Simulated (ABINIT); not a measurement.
**Excitons of AlP (F-43m): kernels and approximations**

Aim: the absorption spectrum of AlP (F-43m) with electron-hole interaction, and what each part of the kernel does.

Calculated with ABINIT 10.8.3; PBE and many-body steps on it, plane waves.

The database entry behind the starting cell differs from later determinations by our own check (0.1 to 0.3 % short, probably kX units), so it need not match the best structure at ambient conditions.

**1. Starting point**

It takes space group F-43m (No. 216, cubic). Conventional cell: a = 5.451 Å, b = 5.451 Å, c = 5.451 Å, α = 90.00°, β = 90.00°, γ = 90.00°. Al has 4 P at 2.36 Å nearest. Nearest to P lie 4 Al at 2.36 Å. Farther neighbours are not listed.

As a file:

```cif
data_structure
_symmetry_space_group_name_H-M 'P 1'
_symmetry_Int_Tables_number 1
_cell_length_a 3.8544
_cell_length_b 3.8544
_cell_length_c 3.8544
_cell_angle_alpha 60.000
_cell_angle_beta 60.000
_cell_angle_gamma 60.000
_cell_volume 40.49
loop_
_atom_site_label
_atom_site_type_symbol
_atom_site_fract_x
_atom_site_fract_y
_atom_site_fract_z
_atom_site_occupancy
Al1 Al 0.00000 0.00000 0.00000 1
P2 P 0.25000 0.25000 0.25000 1
```

The cell and positions come from the Crystallography Open Database and are kept as given unless a step says otherwise.

**2. Empty states on the mesh, 4×4×4 mesh, 103 bands**

This step: ABINIT 10.8.3; DFT, PBE, plane waves, norm-conserving pseudopotentials.

The sums over transitions need many empty states on a uniform mesh; this step solves for them.

Contents of run.abi:

```
acell 3*1.0 Angstrom
rprim 
  -0.000000000000 2.725500000000 2.725500000000
  2.725500000000 -0.000000000000 2.725500000000
  2.725500000000 2.725500000000 -0.000000000000
ntypat 2
znucl 13 15
natom 2
typat 1 2
xred 
  0.000000000000 0.000000000000 0.000000000000
  0.250000000000 0.250000000000 0.250000000000
pp_dirpath "pseudos"
pseudos "Al.upf, P.upf"
ecut 18
ngkpt 4 4 4
nshiftk 1
shiftk 0 0 0
kptopt 1
chksymbreak 0
irdden 1
istwfk *1
nband 103
prtvol 0
optdriver 6
gwr_task "HDIAGO"
paral_kgb 0
occopt 1
indata_prefix "in"
outdata_prefix "out"
tmpdata_prefix "tmp"
```

Run with:

```bash
$ OMP_NUM_THREADS=1 mpirun -n 8 abinit run.abi > log
```

Numbers of over 12 decimals in the logs are rounded to 6 here.

Output:

```text
.Version 10.8.3 of ABINIT. v10.8.2 released Aug 2026.

 Symmetries : space group F-4 3 m (#216); Bravais cF (face-center cubic)
[... echo of the input left out ...]
== DATASET  1 ==================================================================
-   mpi_nproc: 8, omp_nthreads: 1 (-1 if OMP is not activated)

--- !DatasetInfo
iteration_state: {dtset: 1, }
dimensions: {natom: 2, nkpt: 8, mband: 103, nsppol: 1, nspinor: 1, nspden: 1, mpw: 1008, }
cutoff_energies: {ecut:  18.0, pawecutdg:  -1.0, }
[...]
Indirect band gap semiconductor
 Fundamental gap:     1.564 (eV)
   VBM:     3.875 (eV) at k: [ 0.0000E+00,  0.0000E+00,  0.0000E+00]
   CBM:     5.439 (eV) at k: [ 5.0000E-01,  5.0000E-01,  0.0000E+00]
 Direct gap:         3.325 (eV) at k: [ 0.0000E+00,  0.0000E+00,  0.0000E+00]

== END DATASET(S) ==============================================================
================================================================================

 -outvars: echo values of variables after computation  --------
           etotal      0.0000000000E+00
            nband         103
             nkpt           8
          spgroup         216
 [... the other variables as echoed above ...]

 Calculation completed.
```

Wall time 3 s (8 MPI ranks of Arm Neoverse V2, shared host); peak memory 0.12 GiB; 23 s of CPU time.

This step gave:

```yaml
gap: 1.564 eV
k_of_the_valence_top: 0, 0, 0
k_of_the_conduction_bottom: 0.5, 0.5, 0
least_direct_gap: 3.325 eV
k_points_computed: 8
lowest_point_of_the_top_converged_band_above_the_valence_top: 88.5455 eV
```

On this mesh the gap is 1.564 eV.

The density comes from a self-consistent run that is not shown.

**3. Screening, 4×4×4 mesh, 95 bands, screening to 163.3 eV**

The RPA dielectric matrix is built and inverted for each q.

This step: RPA screening on PBE, plane waves, norm-conserving pseudopotentials.

Edit run.abi of step 2 so:

```diff
@@ -20,10 +20,11 @@
 chksymbreak 0
-irdden 1
 istwfk *1
-nband 103
-prtvol 0
-optdriver 6
-gwr_task "HDIAGO"
-paral_kgb 0
 occopt 1
+irdwfk 1
+optdriver 3
+nband 95
+ecuteps 6
+inclvkb 2
+awtr 1
+symchi 1
 indata_prefix "in"
```

Output:

```text
.Version 10.8.3 of ABINIT. v10.8.2 released Aug 2026.

 Symmetries : space group F-4 3 m (#216); Bravais cF (face-center cubic)
[... echo of the input left out ...]
== DATASET  1 ==================================================================
-   mpi_nproc: 8, omp_nthreads: 1 (-1 if OMP is not activated)

--- !DatasetInfo
iteration_state: {dtset: 1, }
dimensions: {natom: 2, nkpt: 8, mband: 95, nsppol: 1, nspinor: 1, nspden: 1, mpw: 1008, }
cutoff_energies: {ecut:  18.0, pawecutdg:  -1.0, }
[...]
--------------------------------------------------------------------------------
[... chi0 elements left out ...]
 For q-point:  0.000010 0.000020 0.000030
  dielectric constant =  10.6997
  dielectric constant without local fields =  12.1867

  Average fulfillment of the sum rule on Im[epsilon] for q-point    1 :     87.47  [%]
[... wings left out ...]
  q-point number  2        q = ( 0.250000, 0.000000, 0.000000) [r.l.u.]
--------------------------------------------------------------------------------
[... chi0 elements left out ...]
  Average fulfillment of the sum rule on Im[epsilon] for q-point    2 :     90.99  [%]

 [... 6 further q-points ...]
```

Elapsed: 4.3 s, on 8 MPI ranks; peak memory 0.73 GiB; 34 s of CPU time.

Numbers from this step:

- ε∞ with local fields, on this mesh, along the program's q direction: 10.70
- the same without local fields: 12.19
- plasma frequency: 16.51 eV
- plane waves in the screening matrix: 181

Local fields lower ε∞ by 12 %. On a Γ-centred mesh this coarse the value itself is usually too large, while a short band sum pulls it down.

**4. Self-energy, 4×4×4 mesh, 95 bands, screening to 163.3 eV**

The self-energy is evaluated for the states that the input lists, and the levels follow from it, in one-shot runs by the linearised quasiparticle equation.

This step: G0W0 on PBE, plane waves, norm-conserving pseudopotentials.

Edit run.abi of step 3 so:

```diff
@@ -23,8 +23,17 @@
 irdwfk 1
-optdriver 3
+optdriver 4
 nband 95
+gwcalctyp 0
+ecutsigx 18
+symsigma 1
+nkptgw 2
+kptgw 
+  0.0000000000 0.0000000000 0.0000000000
+  0.5000000000 0.5000000000 0.0000000000
+bdgw 
+  2 8
+  3 6
 ecuteps 6
-inclvkb 2
-awtr 1
-symchi 1
+irdscr 1
+ppmodel 1
 indata_prefix "in"
```

Output:

```text
.Version 10.8.3 of ABINIT. v10.8.2 released Aug 2026.

 Symmetries : space group F-4 3 m (#216); Bravais cF (face-center cubic)
[... echo of the input left out ...]
== DATASET  1 ==================================================================
-   mpi_nproc: 8, omp_nthreads: 1 (-1 if OMP is not activated)

--- !DatasetInfo
iteration_state: {dtset: 1, }
dimensions: {natom: 2, nkpt: 8, mband: 95, nsppol: 1, nspinor: 1, nspden: 1, mpw: 1008, }
cutoff_energies: {ecut:  18.0, pawecutdg:  -1.0, }
[...]
Band     E0 <VxcDFT>   SigX SigC(E0)      Z dSigC/dE  Sig(E)    E-E0       E
[...]
5   5.439  -8.285  -4.492  -3.690   0.795  -0.258  -8.203   0.082   5.521
        6   6.343  -9.002  -4.950  -3.777   0.791  -0.264  -8.784   0.218   6.561

== END DATASET(S) ==============================================================
================================================================================

 -outvars: echo values of variables after computation  --------
           etotal      0.0000000000E+00
            nband          95
             nkpt           8
          spgroup         216
 [... the other variables as echoed above ...]

 Calculation completed.
```

It took 3.6 s on 8 MPI ranks; peak memory 0.81 GiB; 28 s of CPU time.

This step gave:

| Property | Result |
| --- | --- |
| G0W0 gap on the points computed | 2.313 eV |
| starting gap on the mesh | 1.564 eV |
| k of the valence top | 0, 0, 0 |
| k of the conduction bottom | 0.5, 0.5, 0 |
| least direct G0W0 gap on the computed points | 4.216 eV |

The gap on the mesh goes from 1.56 eV to 2.31 eV, a correction of +0.75 eV.

The gap opens by 0.749 eV; the next steps shift the empty bands rigidly by 0.891 eV, the correction at the start's least direct gap.

**5. Dielectric constant by perturbation theory**

ε∞ sets how strongly the crystal screens. Perturbation theory gives it with local fields and without a sum over empty bands.

This step: DFT, PBE, linear response to an electric field, plane waves, norm-conserving pseudopotentials.

Contents of run.abi:

```
acell 3*1.0 Angstrom
rprim 
  -0.000000000000 2.725500000000 2.725500000000
  2.725500000000 -0.000000000000 2.725500000000
  2.725500000000 2.725500000000 -0.000000000000
ntypat 2
znucl 13 15
natom 2
typat 1 2
xred 
  0.000000000000 0.000000000000 0.000000000000
  0.250000000000 0.250000000000 0.250000000000
pp_dirpath "pseudos"
pseudos "Al.upf, P.upf"
ecut 18
ngkpt 8 8 8
nshiftk 1
shiftk 0.5 0.5 0.5
chksymbreak 0
ndtset 3
nband 4
occopt 1
istwfk *1
nstep 60
tolwfr1 1e-18
iscf2 -3
rfelfd2 2
kptopt2 2
getwfk2 1
tolwfr2 1e-18
rfelfd3 3
kptopt3 2
getwfk3 1
getddk3 2
tolvrs3 1e-08
rfdir 1 1 1
nqpt2 1
nqpt3 1
qpt 0 0 0
prtwf3 0
prtden 0
optforces1 0
optstress1 0
kptopt1 1
indata_prefix "in"
outdata_prefix "out"
tmpdata_prefix "tmp"
```

Output:

```text
.Version 10.8.3 of ABINIT. v10.8.2 released Aug 2026.

 DATASET    1 : space group F-4 3 m (#216); Bravais cF (face-center cubic)
[... echo of the input left out ...]
== DATASET  1 ==================================================================
-   mpi_nproc: 8, omp_nthreads: 1 (-1 if OMP is not activated)

--- !DatasetInfo
iteration_state: {dtset: 1, }
dimensions: {natom: 2, nkpt: 60, mband: 4, nsppol: 1, nspinor: 1, nspden: 1, mpw: 1009, }
cutoff_energies: {ecut:  18.0, pawecutdg:  -1.0, }
[...]
(from electric field response)
   if specified in the inputs, charge neutrality has been imposed
     j1       j2             matrix element
  dir pert dir pert     real part    imaginary part

[...]
2    2   3    4         0.0000000000         0.0000000000
   3    2   3    4        -2.2112978748         0.0000000000

== END DATASET(S) ==============================================================
================================================================================

 -outvars: echo values of variables after computation  --------
          spgroup         216
 [... the other variables as echoed above ...]

 Calculation completed.
```

Elapsed: 21 s, on 8 MPI ranks; peak memory 0.57 GiB; 2.8 min of CPU time.

The field response gives a mean ε∞ of 8.14, which the model screening below takes as its input.

**6. Excitons**

Light makes an electron and a hole together. The Bethe-Salpeter equation adds their screened attraction and their exchange, in a window of bands around the gap.

This step: Bethe-Salpeter equation on PBE with a scissors shift, plane waves, norm-conserving pseudopotentials.

Contents of run.abi:

```
acell 3*1.0 Angstrom
rprim 
  -0.000000000000 2.725500000000 2.725500000000
  2.725500000000 -0.000000000000 2.725500000000
  2.725500000000 2.725500000000 -0.000000000000
ntypat 2
znucl 13 15
natom 2
typat 1 2
xred 
  0.000000000000 0.000000000000 0.000000000000
  0.250000000000 0.250000000000 0.250000000000
pp_dirpath "pseudos"
pseudos "Al.upf, P.upf"
ecut 18
ngkpt 4 4 4
nshiftk 1
shiftk 0 0 0
kptopt 1
chksymbreak 0
istwfk *1
occopt 1
irdwfk 1
optdriver 99
bs_calctype 1
mbpt_sciss 0.891 eV
bs_loband 2
nband 6
bs_exchange_term 1
bs_coulomb_term 11
bs_coupling 0
bs_algorithm 1
bs_freq_mesh 0 7 0.05 eV
zcut 0.1 eV
ecuteps 3
ecutwfn 12
inclvkb 2
irdscr 1
indata_prefix "in"
outdata_prefix "out"
tmpdata_prefix "tmp"
```

Output:

```text
.Version 10.8.3 of ABINIT. v10.8.2 released Aug 2026.

 Symmetries : space group F-4 3 m (#216); Bravais cF (face-center cubic)
[... echo of the input left out ...]
== DATASET  1 ==================================================================
-   mpi_nproc: 8, omp_nthreads: 1 (-1 if OMP is not activated)

--- !DatasetInfo
iteration_state: {dtset: 1, }
dimensions: {natom: 2, nkpt: 8, mband: 6, nsppol: 1, nspinor: 1, nspden: 1, mpw: 560, }
cutoff_energies: {ecut:  12.0, pawecutdg:  -1.0, }
electrons: {nelect:   8.00000000E+00, charge:   0.00000000E+00, occopt:   1.00000000E+00, tsmear:   1.00000000E-02, }

 Exciton: Calculation of dielectric properties by solving the Bethe-Salpeter equation
 in frequency domain and reciprocal space on a transitions basis set.
 Based on a program developed by L. Reining, V. Olevano, F. Sottile,
 S. Albrecht, and G. Onida. Incorporated in ABINIT by M. Giantomassi.

.Using double precision arithmetic ; gwpc =  8

[... cell and pseudopotentials left out ...]
--------------------------------------------------------------------------------

 ==== K-mesh for the wavefunctions ====
 Number of points in the irreducible wedge :     8
[... list of points left out ...]
 Together with 24 symmetry operations and time-reversal symmetry
 yields    64 points in the full Brillouin Zone.

 ==== Q-mesh for the screening function ====
 Number of points in the irreducible wedge :     8
[... list of points left out ...]
 Together with 24 symmetry operations and time-reversal symmetry
 yields    64 points in the full Brillouin Zone.

 vcoul_init : cutoff-mode = AUXILIARY_FUNCTION
 q-points for optical limit:   1
     1)      0.000010    0.000020    0.000030
 setmesh: FFT mesh size selected  =    18x   18x   18
          total number of points  =         5832

 ==== Fundamental parameters for the solution of the Bethe-Salpeter equation: ====
 Algorithm: Direct diagonalization.
 Dimension of the v, W matrices,  npweps  = 65
 Cutoff for the wavefunctions,    npwwfn  = 537
 Number of k-points in the IBZ,   nkibz   = 8
 Highest empty band included,     nband   = 6
 === Spin UP ===
 Number of resonant transitions          384
 Lowest occupied state                   2
 Highest occupied state                  4
 Lowest unoccupied state                 5
 Highest unoccupied state                6
 Minimum frequency [eV]           Emin    =   0.00
 Maximum frequency [eV]           Emax    =   7.00
 Frequency step [eV]              dE      =   0.05
 Lorentzian broadening [eV]       eta     =   0.10
 RPA L0 with KS energies and KS wavefunctions
 Scissors operator energy [eV] =          0.89
 Local fields effects (v term) included
 Excitonic effects (W term) included
 Full W_GG' included
 W is read from an external SCR file
 Resonant-only calculation (Hermitian case)

 Calculating epsilon_Macro(q-->0,w), along the following directions:
 q = (  0.946530  0.000000  0.000000) [r.l.u.]
 q = (  0.000000  0.946530  0.000000) [r.l.u.]
 q = (  0.000000  0.000000  0.946530) [r.l.u.]
 q = (  0.000000  0.819719  0.819719) [r.l.u.]
 q = (  0.819719  0.000000  0.819719) [r.l.u.]
 q = (  0.819719  0.819719  0.000000) [r.l.u.]
 Number of electrons calculated from density =    7.9998; Expected =    8.0000
 average of density, n =  0.029276
 r_s =    2.0128
 omega_plasma =   16.5049 [eV]

. Writing resonant excitonic Hamiltonian on file out_BSR; file size=   0.00 [Gb].
 Direct diagonalization of the resonant excitonic Hamiltonian, Matrix size= 384
. Using LAPACK sequential version.
 Excitonic eigenvalues in eV up to n=   32
   3.92611   3.93084   3.93252   4.16151   4.16979   4.17120   4.18417   4.19195
   4.19349   4.21944   4.22101   4.28863   4.29726   4.29935   4.31062   4.31255
   4.31515   4.37731   4.38279   4.40400   4.40806   4.40928   4.41178   4.42072
   4.42170   4.42552   4.42686   4.42829   4.43525   4.43621   4.43770   4.43842

 First excitonic eigenvalue=    3.93 [eV]
 Last  excitonic eigenvalue=   11.66 [eV]

 GW  direct gap       4.22  0.00 [eV]
 EXC direct gap       3.93  0.00 [eV]
 EXC binding energy   0.29  0.00 [eV]

 Excitonic eigenvalues up to the GW energy gap [eV]
  1 (  3.93  0.00)
  2 (  3.93  0.00)
  3 (  3.93  0.00)
  4 (  4.16  0.00)
  5 (  4.17  0.00)
  6 (  4.17  0.00)
  7 (  4.18  0.00)
  8 (  4.19  0.00)
  9 (  4.19  0.00)

 Macroscopic dielectric function:
 omega [eV] <KS_RPA_nlf>  <GW_RPA_nlf>  <BSE>
   0.0000  10.9050   0.0000   9.1838   0.0000  10.0734   0.0000
   0.0500  10.9064   0.0057   9.1846   0.0032  10.0745   0.0044
   0.1000  10.9107   0.0114   9.1870   0.0063  10.0778   0.0089
   0.1500  10.9178   0.0172   9.1909   0.0095  10.0833   0.0133
   0.2000  10.9278   0.0229   9.1964   0.0126  10.0911   0.0178
   0.2500  10.9407   0.0288   9.2035   0.0158  10.1010   0.0223
   0.3000  10.9565   0.0346   9.2123   0.0190  10.1133   0.0268
   0.3500  10.9752   0.0406   9.2226   0.0223  10.1278   0.0314
   0.4000  10.9970   0.0466   9.2345   0.0255  10.1446   0.0360
   0.4500  11.0217   0.0527   9.2481   0.0288  10.1637   0.0407

 Writing KS-RPA macroscopic dielectric function without local fields to file: out_RPA_NLF_MDF
 Writing GW-RPA macroscopic dielectric function without local fields to file: out_GW_NLF_MDF
 Writing EXC Macroscopic dielectric function to file: out_EXC_MDF

== END DATASET(S) ==============================================================
================================================================================

 -outvars: echo values of variables after computation  --------
           etotal      0.0000000000E+00
            nband           6
             nkpt           8
          spgroup         216
 [... the other variables as echoed above ...]

 Calculation completed.
```

Run time: 2.8 s. Hardware: 8 MPI ranks; peak memory 0.07 GiB; 22 s of CPU time.

Numbers from this step:

```yaml
direct_gap_of_the_transition_levels: 4.216 eV
transitions_in_the_window: 384
first_strong_exciton_over_a_fiftieth_of_the_strongest_listed: 3.926 eV
lowest_state: 3.926 eV
binding_of_the_lowest_state_below_the_direct_gap: 0.2899 eV
coulomb_term_of_one_mesh_cell: 0.2783 eV
```

The binding is 1.0 times the screened Coulomb term of one mesh cell (0.28 eV), so it is not shown settled.

The lowest state lies at 3.926 eV, 0.290 eV under the direct gap.

Lines within 3 meV are set at the lowest of them, and the highest group, which the list may cut short, is left out. Exciton lines, with heights relative to the strongest:

```tsv
position (eV)	lines merged	oscillator strength, relative
3.926	1	49
3.931	2	87
4.162	1	63
4.170	2	100
4.184	1	0.4
4.192	2	3.3
4.219	2	14
4.289	1	0.4
4.297	2	4.3
```

Mean over the three Cartesian directions of q; broadening 0.1 eV; transition window only. Limits: finite bands, cutoff and mesh; coarse k mesh; exciton not shown settled in the k mesh. The ε₂ by photon energy; read off at these points:

```tsv
photon energy (eV)	BSE	no electron-hole interaction	Kohn-Sham, no shift
0.00	0	0	0
0.20	0.0178	0.0126	0.0229
0.40	0.0361	0.0255	0.0466
0.60	0.0553	0.0389	0.0716
0.80	0.0760	0.0531	0.0990
1.00	0.0988	0.0684	0.130
1.20	0.125	0.0853	0.165
1.40	0.155	0.104	0.208
1.60	0.190	0.126	0.260
1.80	0.233	0.151	0.326
2.00	0.287	0.181	0.412
2.20	0.356	0.217	0.531
2.40	0.448	0.261	0.702
2.60	0.576	0.318	0.970
2.80	0.763	0.392	1.44
3.00	1.05	0.492	2.47
3.20	1.56	0.634	6.17
3.40	2.57	0.849	13.1
3.60	5.24	1.21	35.1
3.75	12.2	1.67	45.0
3.80	18.0	1.90	43.9
3.95	44.8	3.06	18.8
4.00	38.9	3.77	17.8
4.15	57.0	9.28	32.4
4.20	56.1	12.4	36.2
4.35	35.4	15.3	65.2
4.40	31.1	20.6	53.7
4.60	13.5	41.1	43.3
4.65	14.6	45.6	37.1
4.80	28.9	22.3	11.7
4.95	41.3	20.7	5.83
5.00	40.9	26.7	5.11
5.20	23.1	59.1	5.29
5.25	25.3	64.5	6.53
5.40	9.75	35.7	14.3
5.60	3.82	23.4	17.1
5.80	3.37	6.73	4.39
6.00	8.47	4.57	1.78
6.20	13.1	9.43	1.16
6.40	4.72	14.6	1.18
6.60	1.66	8.13	2.04
6.80	1.01	2.49	2.48
```

(Continued in part 2 of 3.)

[Paths, hosts, dates, memory and timing lines, banners, echoed tables and standing remarks are left out of the program output.]

[Logs are printed without paths, hosts, clocks, repeated set-up lines and the standing remarks that a program may print on its own settings, such as how far it seeks lower states.]

[Runs of the session that timed out or met a known fault of the program may be left out.]

[Hosts, paths, dates, database ids (printed as entryN), source tags and the programs' standing remarks are cut or masked in the printed files.]

[G0W0 gaps are taken among the corrected bands and points alone; a level outside them can change the order at an edge.]

[Where the unnamed code stands beside ABINIT at settings called matched, ABINIT's density can come from a denser mesh and the files from another edition; pairs whose starting gaps differed by over 0.03 eV were left out, so agreement reads better than it is.]
